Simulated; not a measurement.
# Bilayer GaSe: surface electronic structure

Wanted: the bands by layer, the work function or ionisation potential, and valence spectra of bilayer GaSe.

What experiments report for this system:
- Band energy, valence band maximum against Fermi level, 3 tetralayers: -1.3 eV (ARPES, 60 eV photons; MBE grown on bilayer graphene; 300 K; relative to Fermi level, so depends on doping and band alignment with the graphene substrate). “Tunable Quasiparticle Band Gap in Few Layer GaSe/graphene Van der Waals Heterostructures”, 2017, arxiv:1707.01288.

Program: an electronic-structure code. Level of theory: DFT, PBE, plane-wave PAW, default files, scalar-relativistic, in the first sound run; inputs show where later runs differ. Results are calculated unless marked as measured.

The database entry behind the starting cell differs from later determinations by our own check (a about 0.4 % short), so it need not match the best structure at ambient conditions.

## 1. The starting structure

It takes space group P6_3/mmc (No. 194, hexagonal). The conventional cell has a = 3.742 Å, b = 3.742 Å, c = 15.919 Å, α = 90.00°, β = 90.00°, γ = 120.00°. Nearest to Se lie 3 Ga at 2.48 Å. Nearest to Ga lie 1 Ga at 2.32 Å and 3 Se at 2.48 Å. Farther neighbours and most contacts between anions are not listed.

## 2. The crystal that the slab is cut from

The crystal itself, as given and without relaxation, is the reference for what the surface changes.

Contents of input.yaml:

```yaml
crystal:
  lattice:
    - [3.742, 0.0, 0.0]
    - [-1.871, 3.240667061, 0.0]
    - [0.0, 0.0, 15.919]
  atoms:
    - { symbol: Se, position: [0.6666666667, 0.3333333333, 0.4] }
    - { symbol: Se, position: [0.3333333333, 0.6666666667, 0.9] }
    - { symbol: Se, position: [0.6666666667, 0.3333333333, 0.1] }
    - { symbol: Se, position: [0.3333333333, 0.6666666667, 0.6] }
    - { symbol: Ga, position: [0.6666666667, 0.3333333333, 0.823] }
    - { symbol: Ga, position: [0.3333333333, 0.6666666667, 0.323] }
    - { symbol: Ga, position: [0.6666666667, 0.3333333333, 0.677] }
    - { symbol: Ga, position: [0.3333333333, 0.6666666667, 0.177] }
kpoints:
  mp_grid: { grid: [12, 12, 2] }
scf:
  occupations: { method: fermi_dirac, width: 0.02 }
  n_extra_bands: 12
hamiltonian:
  xc: pbe
  pseudopotentials: { kind: paw }
output:
  forces: true
  stress: true
  dos:
    projected: true
    de: 0.05
    e_range: [-30, 12]
    nscf_kmesh: { grid: [12, 12, 4] }
```

Run with:

```bash
$ dft run input.yaml --threads 4 --pin off --max-ram 14336MiB --backend cpu --events-out ev --progress --plain --runs-dir out
```

Numbers of over 12 decimals in the logs are rounded to 6 here.

Log:

```text
scf.n_extra_bands = 12 over 58 filled bands (N_el = 116.0): the run solves 70 bands
Engine: dft, aarch64-unknown-linux-gnu
Pseudopotentials: kind: paw
Pseudopotential: Se, paw, valence charge 16, recommended cutoff 420 eV (normal), Se.paw
Pseudopotential: Ga, paw, valence charge 13, recommended cutoff 420 eV (normal), Ga.paw
Functional definition: PBE
  parameter kappa = 0.804
  parameter beta = 0.066725
  exchange = pbe_x(kappa = kappa, mu = beta*pi^2/3)
  correlation = pbe_c(beta = beta)
Crystal: 8 atoms, lattice volume = 193.043 Å³
Basis set: ecut = 420 eV, 3797 PW (Γ), exchange–correlation on 54×54×216 points (8 copies of the dense FFT grid, shifted against one another)
Bands: 70, of which v1, the nominal top of the filled ones, is band 58 counted from 1 (57 counted from 0)
Symmetry: 24 space group operations
Space group: P63/mmc (ITA 194), of the structure as read, at distance tolerance 5.8e-5 Å
k-points: 38 of 288
Non-local potential: Se, projectors of the file, l = 0: 2, l = 1: 2, l = 2: 3, l = 3: 1
Non-local potential: Ga, projectors of the file, l = 0: 2, l = 1: 2, l = 2: 3, l = 3: 1
PAW form: soft (Blöchl's): semilocal exchange-correlation on the pseudo side does not see the compensation charge
PAW one-centre angular grid: Se, 590 points (default); XC on 64 Gauss nodes
PAW one-centre angular grid: Ga, 590 points (default); XC on 64 Gauss nodes
Initial density: superposition of atomic densities (neutral atoms: chi_scale 0, normalization atom), corrected by the library's trained network
Initial wavefunctions: pseudopotential atomic-orbital guess
Functional: x = pbe(κ = 0.804, μ = 0.219515), c = pbe(β = 0.066725)
SCF iter   1: F=—  HF=-37012.848288 eV  |F-HF|=—  |Δ(HF+E_count)|=         —  Δρ=1.50e-3  dr2=4.77e-3  ethr=1.77e-3  ⟨swp⟩=6.0  Hψ=9621  notcnv=0  defer=3
preconditioner: auto → Resta (q_TF=auto, 2.506 Å⁻¹)  ε∞=3.5  [insulator: Δε(μ)=1.216 eV  Ē_g=14.647 eV  σ=0.020 eV  W_gap=1.00  n_scr=66 (ndim 8)  ℏωp=23.3 eV  f_vac=0.088  D(μ)=0.00/eV (n_scr^D=0)  ε∞_Penn≈3.5]
SCF iter   2: F=—  HF=-37012.848130 eV  |F-HF|=—  |Δ(HF+E_count)|=   1.58e-4  Δρ=8.11e-4  dr2=1.00e-3  ethr=4.11e-6  ⟨swp⟩=2.1  Hψ=5323  notcnv=0  defer=203
SCF iter   3: F=—  HF=-37012.848331 eV  |F-HF|=—  |Δ(HF+E_count)|=   2.01e-4  Δρ=2.27e-4  dr2=1.85e-4  ethr=8.62e-7  ⟨swp⟩=2.0  Hψ=4640  notcnv=0  defer=203
SCF iter   4: F=—  HF=-37012.848302 eV  |F-HF|=—  |Δ(HF+E_count)|=   2.95e-5  Δρ=7.28e-5  dr2=1.05e-5  ethr=1.59e-7  ⟨swp⟩=2.0  Hψ=4600  notcnv=0  defer=203
SCF iter   5: F=—  HF=-37012.848331 eV  |F-HF|=—  |Δ(HF+E_count)|=   2.98e-5  Δρ=2.27e-5  dr2=1.00e-6  ethr=9.04e-9  ⟨swp⟩=2.0  Hψ=4600  notcnv=0  defer=203
SCF iter   6: F=—  HF=-37012.848332 eV  |F-HF|=—  |Δ(HF+E_count)|=   9.99e-7  Δρ=1.44e-5  dr2=4.33e-7  ethr=8.62e-10  ⟨swp⟩=2.0  Hψ=4600  notcnv=0  defer=203
SCF iter   7: F=-37012.848332 eV  HF=-37012.848332 eV  |F-HF|=2.67e-8  |Δ(HF+E_count)|=   1.79e-7  Δρ=4.49e-6  dr2=3.68e-8  ethr=8.62e-11  ⟨swp⟩=7.1  Hψ=12349  notcnv=0
SCF 1 converged in 7 iterations: F = -37012.848332 eV  dr2 = 3.68e-8
  greatest PAW one-centre occupation: 1.000 electrons in one spin orbital (limit 2), on the Se atom at site 2 (counted from 0), in its partial waves of l = 2
NSCF: frozen V_eff on 57 k-points
SCF converged after 7 iterations
Free energy (F): -37012.848332 eV
Harris-Foulkes:  -37012.848332 eV  (|F-HF|=2.67e-8)
Internal energy: -37012.848332 eV  (E = F + TS)
E sigma→0 (E₀):  -37012.848332 eV
Fermi energy:    8.014921 eV
--- Per-component energies (eV) ---
  E_band       = -1842.596460
  E_kinetic    = 936.981476
  E_local      = -18705.476763  (includes V_loc(G=0)·N_el)
  E_nonlocal   = -685.421448
  E_hartree    = 9000.694323
  E_xc         = -693.812068
  E_vxc        = -625.229673  (∫ρ·V_xc dr)
  E_paw        = -15598.070428  (= ΣΔE_a)
  E_vpaw       = -764.844912  (= ΣTr[D̂ρ^β])
  E_aug_tail   = -0.002839  (compensation charges beyond the density's cutoff)
  E_ewald      = -11267.740585
  E_smearing   = -0.000000  (= −TS)
  E_closure    = -0.000000  (closes the sum)
  Σ components = -37012.848332   (vs F -37012.848332, Δ=0.00e0)
--- Forces (eV/Å), atoms counted from 1 ---
  atom   1  Se     0.00000000    -0.00000000    -0.25440222
  atom   2  Se    -0.00000000     0.00000000    -0.25440222
  atom   3  Se     0.00000000    -0.00000000     0.25440222
  atom   4  Se    -0.00000000     0.00000000     0.25440222
  atom   5  Ga     0.00000000    -0.00000000     1.24334171
  atom   6  Ga     0.00000000    -0.00000000     1.24334171
  atom   7  Ga     0.00000000    -0.00000000    -1.24334171
  atom   8  Ga    -0.00000000     0.00000000    -1.24334171
  max |Σ_I F_I| component: 2.22e-16 eV/Å
--- Stress (GPa, compression-positive) ---
        2.022930      -0.000000       0.000000
        0.000000       2.022930       0.000000
        0.000000       0.000000       4.875806
  P = ⅓ Tr σ = 2.9739 GPa (29.739 kbar)
--- Band table (eV; the first three rows and the last of 38) ---
  k-point 0: bands = [... 54 lower, 6.3635, 6.5045, 6.5045, 7.4098, 8.6242, 9.6441, 9.9203, 9.9972, ... 8 higher]
  k-point 1: bands = [... 54 lower, 6.4610, 6.4610, 6.5429, 6.5429, 9.2558, 9.2558, 9.9562, 9.9562, ... 8 higher]
  k-point 2: bands = [... 54 lower, 6.2369, 6.2506, 6.4067, 7.3413, 9.2007, 9.9758, 10.3201, 10.4318, ... 8 higher]
  k-point 37: bands = [... 54 lower, 4.7088, 4.7088, 5.5059, 5.5059, 9.0188, 9.0188, 10.0594, 10.0594, ... 8 higher]
```

Wall time 13 s (4 threads of Arm Neoverse V2, shared host); peak memory 0.82 GiB.

In the SCF lines HF is the Harris–Foulkes energy and dr2 the Hartree energy of the density residual, in eV; the loop may stop once dr2 is under the threshold and the program's other checks hold. Hψ counts applications of the Hamiltonian.

Numbers from this step:

```
free energy                                    : -37012.8483 eV
Fermi energy                                   : 8.015 eV
symmetry operations                            : 24
pressure                                       : 2.974 GPa
gap on the k-mesh                              : 1.214 eV
zero of energy                                 : valence-band maximum
share of occupied states in no projected shell : 0.0029 of the occupied states in the window
```

The DOS has structure finer than the step of the table below, so its rows give means over 1 eV, whole bins alone (the curve runs from -16.7 to 5.33 eV). Peaks (eV: height): total -15.2: 67.2, -15.0: 92.0, -14.6: 35.0; Se 4p -6.2: 2.49, -4.1: 3.89, -2.3: 7.31, -2.1: 8.20; Ga 4p -2.1: 2.18, 2.0: 2.48, 3.9: 4.27, 4.6: 4.40; Se 4s -15.1: 2.31, -12.5: 7.59, -7.0: 1.11; Ga 4s -7.4: 4.67, -7.0: 4.25, -6.2: 1.64, 2.5: 2.30.

The DOS by E, zero at the valence-band maximum; means over each step; values in states/eV/cell:

| E (eV) | total | Se 4p | Ga 4p | Se 4s | Ga 4s | Ga 3d |
| --- | --- | --- | --- | --- | --- | --- |
| -16 | 0 | 0 | 0 | 0 | 0 | 0 |
| -15 | 39.5 | 0.0964 | 0.131 | 0.572 | 0.0565 | 38.6 |
| -14 | 1.57 | 0.0171 | 0.143 | 0.653 | 0.173 | 0.581 |
| -13 | 5.31 | 0.0662 | 0.843 | 3.59 | 0.330 | 0.470 |
| -12 | 1.64 | 0.00610 | 0.226 | 1.22 | 0.0253 | 0.161 |
| -11 | 0 | 0 | 0 | 0 | 0 | 0 |
| -10 | 0 | 0 | 0 | 0 | 0 | 0 |
| -9 | 0 | 0 | 0 | 0 | 0 | 0 |
| -8 | 0.0757 | 0.0244 | 0.00408 | 0.00133 | 0.0450 | 4.2e-4 |
| -7 | 3.92 | 0.950 | 0.501 | 0.313 | 2.12 | 0.0208 |
| -6 | 2.27 | 1.12 | 0.330 | 0.0683 | 0.724 | 0.00585 |
| -5 | 1.18 | 0.603 | 0.0994 | 0.116 | 0.348 | 0.00483 |
| -4 | 4.31 | 2.58 | 1.28 | 0.133 | 0.279 | 0.0146 |
| -3 | 5.52 | 3.93 | 1.30 | 0.0794 | 0.156 | 0.0250 |
| -2 | 7.89 | 5.75 | 1.71 | 0.117 | 0.216 | 0.0365 |
| -1 | 2.63 | 1.91 | 0.529 | 0.0298 | 0.102 | 0.0128 |
| 0 | 0.201 | 0.144 | 0.0391 | 0.00353 | 0.00988 | 9.0e-4 |
| 1 | 0.165 | 0.0502 | 0.0643 | 0.0110 | 0.0279 | 5.4e-4 |
| 2 | 4.64 | 1.58 | 1.66 | 0.211 | 0.874 | 0.0138 |
| 3 | 3.46 | 1.18 | 0.845 | 0.129 | 1.10 | 0.00448 |
| 4 | 5.66 | 1.06 | 3.31 | 0.218 | 0.279 | 0.00881 |

Simulated valence spectra by photon energy, shown to 13 eV, since a deeper line would dwarf them at some energies; the 100 % can be that line's tail at the edge; this run's widths, added to any smearing of the DOS itself: Gaussian 0.1 eV, Lorentzian 0.1 eV plus 0.08 an eV of depth. Table of intensity by binding energy, zero at the valence-band maximum; values in % of the maximum within 13 eV:

| binding energy (eV) | 21.2 eV | 100 eV | 250 eV | 1486.7 eV | 5950 eV |
| --- | --- | --- | --- | --- | --- |
| -1.0 | 1.08 | 1.47 | 1.53 | 1.91 | 1.37 |
| -0.5 | 1.58 | 1.62 | 1.71 | 2.41 | 1.82 |
| 0.0 | 3.40 | 1.93 | 2.14 | 4.03 | 3.35 |
| 0.5 | 12.3 | 3.11 | 3.84 | 11.8 | 10.8 |
| 1.0 | 34.6 | 5.80 | 7.87 | 30.4 | 28.3 |
| 1.5 | 55.8 | 8.42 | 11.8 | 48.3 | 44.9 |
| 2.0 | 97.0 | 13.2 | 19.1 | 82.9 | 77.6 |
| 2.5 | 84.2 | 11.9 | 17.0 | 72.4 | 67.7 |
| 3.0 | 61.5 | 9.64 | 13.4 | 54.1 | 50.7 |
| 3.5 | 41.9 | 7.73 | 10.3 | 38.5 | 36.4 |
| 4.0 | 44.3 | 8.62 | 11.3 | 43.3 | 43.1 |
| 4.5 | 23.8 | 6.86 | 8.27 | 27.5 | 30.1 |
| 5.0 | 13.0 | 5.95 | 6.70 | 18.5 | 21.4 |
| 5.5 | 13.3 | 6.53 | 7.29 | 19.9 | 23.5 |
| 6.0 | 18.0 | 7.97 | 8.98 | 26.6 | 32.0 |
| 6.5 | 11.6 | 7.95 | 8.59 | 22.2 | 28.1 |
| 7.0 | 14.0 | 11.2 | 11.9 | 35.7 | 51.0 |
| 7.5 | 10.3 | 10.2 | 10.7 | 26.5 | 35.9 |
| 8.0 | 3.50 | 8.39 | 8.56 | 12.1 | 12.9 |
| 8.5 | 1.72 | 8.88 | 8.96 | 9.26 | 7.64 |
| 9.0 | 1.08 | 10.1 | 10.2 | 9.16 | 6.43 |
| 9.5 | 0.771 | 12.0 | 12.0 | 10.2 | 6.59 |
| 10.0 | 0.587 | 14.6 | 14.6 | 12.0 | 7.72 |
| 10.5 | 0.467 | 18.2 | 18.2 | 15.1 | 10.1 |
| 11.0 | 0.384 | 23.5 | 23.5 | 20.3 | 14.8 |
| 11.5 | - | 32.0 | 32.0 | 29.8 | 25.2 |
| 12.0 | - | 47.5 | 47.5 | 50.6 | 51.6 |
| 12.5 | - | 72.5 | 72.5 | 84.1 | 93.9 |

Recipe: projected DOS times atomic cross section and asymmetry factor (linear light, 54.7° from the polarisation), occupied states only, Fermi edge at 20 K, a Lorentzian width of 0.1 eV growing by 0.08 eV per eV of binding energy, and a resolution of 0.1 eV. Curves are cut 10 eV under the photon energy, above any shell that the free atom's threshold puts out of reach, or at the lower edge of the window: 11.2 eV at 21.2 eV, 16.7 eV at 100 eV, 16.7 eV at 250 eV, 16.7 eV at 1486.7 eV and 16.7 eV at 5950 eV. Matrix elements of the solid and inelastic losses aren't modelled, nor non-dipole terms, which matter above 3 keV.

How the area divides among the shells (%):

| shell | 21.2 eV | 100 eV | 250 eV | 1486.7 eV | 5950 eV |
| --- | --- | --- | --- | --- | --- |
| Se 4s | 0.0 | 1.3 | 1.3 | 9.0 | 35.7 |
| Se 4p | 94.4 | 1.4 | 2.3 | 14.6 | 25.5 |
| Ga 4s | 0.1 | 0.5 | 0.5 | 3.2 | 12.0 |
| Ga 4p | 5.5 | 0.2 | 0.3 | 1.9 | 2.8 |
| Ga 3d | 0.0 | 96.5 | 95.5 | 71.3 | 24.0 |

## 3. Relaxing the atoms

System of this step: GaSe. The cell holds 8 atoms: 4 Se and 4 Ga. Its edges and angles: a = 3.742 Å, b = 3.742 Å, c = 27.735 Å, α = 90.0°, β = 90.0°, γ = 120.0°. It derives from GaSe. How the cell was made: sheets cut from a layered crystal; 2 sheets. Regions: L1, 1 atom (1 Se); L2, 1 atom (1 Ga); L3, 1 atom (1 Ga); rest, 5 atoms (3 Se and 2 Ga). Vacuum lies along c.

The cut or typed positions aren't at rest, and spectra shift with geometry, so the relaxation comes first. A dispersion term is on, which sets the spacing of the sheets.

Contents of input.yaml:

```yaml
crystal:
  lattice:
    - [3.742, 0.0, 0.0]
    - [-1.871, 3.240667061, 0.0]
    - [0.0, 0.0, 27.7352]
  atoms:
    - { symbol: Se, position: [0.333333333, 0.666666667, 0.729585509] }
    - { symbol: Ga, position: [0.666666667, 0.333333333, 0.685390298] }
    - { symbol: Ga, position: [0.666666667, 0.333333333, 0.601591588] }
    - { symbol: Se, position: [0.333333333, 0.666666667, 0.557396377] }
    - { symbol: Se, position: [0.666666667, 0.333333333, 0.442603623] }
    - { symbol: Ga, position: [0.333333333, 0.666666667, 0.398408412] }
    - { symbol: Ga, position: [0.333333333, 0.666666667, 0.314609702] }
    - { symbol: Se, position: [0.666666667, 0.333333333, 0.270414491] }
kpoints:
  mp_grid: { grid: [6, 6, 1] }
scf:
  occupations: { method: fermi_dirac, width: 0.02 }
  n_extra_bands: 8
hamiltonian:
  xc: pbe
  pseudopotentials: { kind: paw }
  dispersion: d3bj
output:
  forces: true
  write_potential: true
  volumetric_format: []
relax:
  f_tol: 0.03
  max_steps: 45
```

Log:

```text
[...]
Crystal: 8 atoms, lattice volume = 336.333 Å³
Basis set: ecut = 420 eV, 6597 PW (Γ), exchange–correlation on 54×54×384 points (8 copies of the dense FFT grid, shifted against one another)
Bands: 66, of which v1, the nominal top of the filled ones, is band 58 counted from 1 (57 counted from 0)
Symmetry: 12 space group operations
[...]
k-points: 7 of 36
[...]
SCF iter   1: F=—  HF=-37014.956831 eV  |F-HF|=—  |Δ(HF+E_count)|=         —  Δρ=1.27e-3  dr2=1.54e-2  ethr=1.77e-3  ⟨swp⟩=7.4  Hψ=1942  notcnv=0
[...]
SCF iter   6: F=-37014.956051 eV  HF=-37014.956052 eV  |F-HF|=3.35e-7  |Δ(HF+E_count)|=   5.11e-6  Δρ=1.49e-5  dr2=6.76e-7  ethr=6.29e-9  ⟨swp⟩=8.3  Hψ=3861  notcnv=0
SCF 1 converged in 6 iterations: F = -37014.956051 eV  dr2 = 6.76e-7
[...]
relax step   1: F+E_penalty+E_count = -37014.95605134 eV  Δ(F+E_penalty+E_count) = +0.000e0 eV  max|allowed force component| = 1.238e0 eV/Å  Δτ_max = 0.0000 Å  (6 SCF iters, dr2 threshold 2.25e-5 eV, accepted)
[...]
iter 1 solved again at ethr=5.74e-6 eV; its pass at ethr=3.10e-3 eV (dr2=6.66e-3 eV) is discarded
[...]
SCF iter   5: F=-37015.070555 eV  HF=-37015.070592 eV  |F-HF|=3.71e-5  |Δ(HF+E_count)|=   1.00e-5  Δρ=4.58e-5  dr2=4.00e-5  ethr=2.98e-8  ⟨swp⟩=11.6  Hψ=4901  notcnv=0
SCF 2 converged in 5 iterations: F = -37015.070555 eV  dr2 = 4.00e-5
relax step   2: F+E_penalty+E_count = -37015.07055498 eV  Δ(F+E_penalty+E_count) = -1.145e-1 eV  max|allowed force component| = 2.196e-1 eV/Å  Δτ_max = 0.0447 Å  (5 SCF iters, dr2 threshold 9.58e-5 eV, accepted)
SCF iter   1: F=—  HF=-37015.082096 eV  |F-HF|=—  |Δ(HF+E_count)|=         —  Δρ=2.23e-3  dr2=8.94e-3  ethr=7.27e-5  ⟨swp⟩=4.6  Hψ=1105  notcnv=0  defer=26
[...]
SCF iter   6: F=-37015.081775 eV  HF=-37015.081775 eV  |F-HF|=6.10e-7  |Δ(HF+E_count)|=   2.58e-6  Δρ=1.64e-5  dr2=7.78e-7  ethr=2.60e-9  ⟨swp⟩=10.1  Hψ=4521  notcnv=0
SCF 3 converged in 6 iterations: F = -37015.081775 eV  dr2 = 7.78e-7
relax step   3: F+E_penalty+E_count = -37015.08177451 eV  Δ(F+E_penalty+E_count) = -1.122e-2 eV  max|allowed force component| = 1.562e-2 eV/Å  Δτ_max = 0.0501 Å  (6 SCF iters, dr2 threshold 3.01e-6 eV, accepted)
[...]
SCF iter   3: F=-37015.081775 eV  HF=-37015.081775 eV  |F-HF|=9.26e-8  |Δ(HF+E_count)|=   8.55e-8  Δρ=4.62e-6  dr2=8.74e-8  ethr=8.62e-11  ⟨swp⟩=8.1  Hψ=3051  notcnv=0
SCF 4 converged in 3 iterations: F = -37015.081775 eV  dr2 = 8.74e-8
relax step   4: F+E_penalty+E_count = -37015.08177520 eV  Δ(F+E_penalty+E_count) = -6.896e-7 eV  max|allowed force component| = 1.576e-2 eV/Å  Δτ_max = 0.0000 Å  (3 SCF iters, accepted)
NSCF: frozen V_eff on 7 k-points
the band table was solved once a step of the walk had ended and its energy, with any forces and stress, was formed, with the checks that follow a solve (2049 applications of the Hamiltonian). They found nothing against the state; the energy, forces and stress were not computed again (output.eigenvalues in the input reference)
SCF converged after 3 iterations
Free energy (F): -37015.081775 eV
[...]
Internal energy: -37015.081775 eV  (E = F + TS)
E sigma→0 (E₀):  -37015.081775 eV
Fermi energy:    2.534794 eV
[...]
--- Forces (eV/Å), atoms counted from 1 ---
  atom   1  Se    -0.00000000    -0.00000000    -0.01158754
  atom   2  Ga     0.00000000     0.00000000     0.01575952
  atom   3  Ga    -0.00000000     0.00000000    -0.00634686
  atom   4  Se     0.00000000    -0.00000000     0.00953045
  atom   5  Se    -0.00000000     0.00000000    -0.00953045
  atom   6  Ga     0.00000000    -0.00000000     0.00634686
  atom   7  Ga     0.00000000    -0.00000000    -0.01575952
  atom   8  Se    -0.00000000     0.00000000     0.01158754
  max |Σ_I F_I| component: 4.63e-18 eV/Å
--- Band table (eV; the first three rows and the last of 7) ---
  k-point 0: bands = [... 54 lower, 1.0213, 1.0681, 1.0681, 1.6607, 3.3964, 3.9482, 4.5060, 4.5548, ... 4 higher]
  k-point 1: bands = [... 54 lower, 0.6350, 0.7036, 1.1456, 1.6297, 4.5349, 4.6720, 4.7803, 4.9771, ... 4 higher]
  k-point 2: bands = [... 54 lower, 0.0226, 0.1090, 0.7756, 0.8429, 3.7317, 4.0457, 4.0734, 4.3049, ... 4 higher]
  k-point 6: bands = [... 54 lower, -0.2742, -0.2742, 0.0669, 0.0669, 3.7429, 4.0588, 4.7347, 4.7347, ... 4 higher]
--- Relaxed structure (4 steps of the walk, 4 accepted, 0 SCFs on fresh bases) ---
  F+E_penalty+E_count = -37015.08177520 eV   max|allowed force component| = 1.576e-2 eV/Å
  atoms:
    - { symbol: Se, position: [0.333333, 0.666667, 0.731312] }
    - { symbol: Ga, position: [0.666667, 0.333333, 0.688227] }
    - { symbol: Ga, position: [0.666667, 0.333333, 0.600160] }
    - { symbol: Se, position: [0.333333, 0.666667, 0.557195] }
    - { symbol: Se, position: [0.666667, 0.333333, 0.442805] }
    - { symbol: Ga, position: [0.333333, 0.666667, 0.399840] }
    - { symbol: Ga, position: [0.333333, 0.666667, 0.311773] }
    - { symbol: Se, position: [0.666667, 0.333333, 0.268688] }
```

Elapsed: 6.7 s, on 4 threads; peak memory 0.87 GiB; 26 s of CPU time.

Step by step:

| step | energy less that of the first step (eV) | largest force component (eV/Å) |
| --- | --- | --- |
| 1 | 0.0000 | 1.2381 |
| 2 | -0.1145 | 0.2196 |
| 3 | -0.1257 | 0.0156 |
| 4 | -0.1257 | 0.0158 |

Forces are held to the 12 operations that the run works with; a distortion that breaks them can't arise in this run.

The atoms that moved most (Å):

| atom | dx | dy | dz | length |
| --- | --- | --- | --- | --- |
| Ga7 | 0.000 | 0.000 | -0.079 | 0.079 |
| Ga2 | 0.000 | 0.000 | 0.079 | 0.079 |
| Se8 | 0.000 | 0.000 | -0.048 | 0.048 |
| Se1 | 0.000 | 0.000 | 0.048 | 0.048 |
| Ga6 | 0.000 | 0.000 | 0.040 | 0.040 |
| Ga3 | 0.000 | 0.000 | -0.040 | 0.040 |
| Se4 | 0.000 | 0.000 | -0.006 | 0.006 |
| Se5 | 0.000 | 0.000 | 0.006 | 0.006 |

Numbers from this step:

```yaml
free_energy: -37015.0818 eV
fermi_energy: 2.535 eV
symmetry_operations: 12
gap_on_the_k_mesh: 1.736 eV
ionisation_potential_upper_face: 5.539 eV
upper_vacuum_level_less_the_lowest_empty_level_kohn_sham_affinity: 3.803 eV
ionisation_potential_lower_face: 5.539 eV
```

The relaxation ends 16 meV an atom lower, with a largest force component of 0.016 eV/Å.

[end of part 1 of 3]

[Logs are printed without paths, hosts, clocks, repeated set-up lines and the standing remarks that a program may print on its own settings, such as how far it seeks lower states.]

[Hosts, paths, dates, database ids (printed as entryN), source tags and the programs' standing remarks are cut or masked in the printed files.]

[Maps of the electrostatic potential energy from the program leave out the sawtooth potential of an applied field or a dipole correction, so their vacuum need not be flat; work functions include it.]
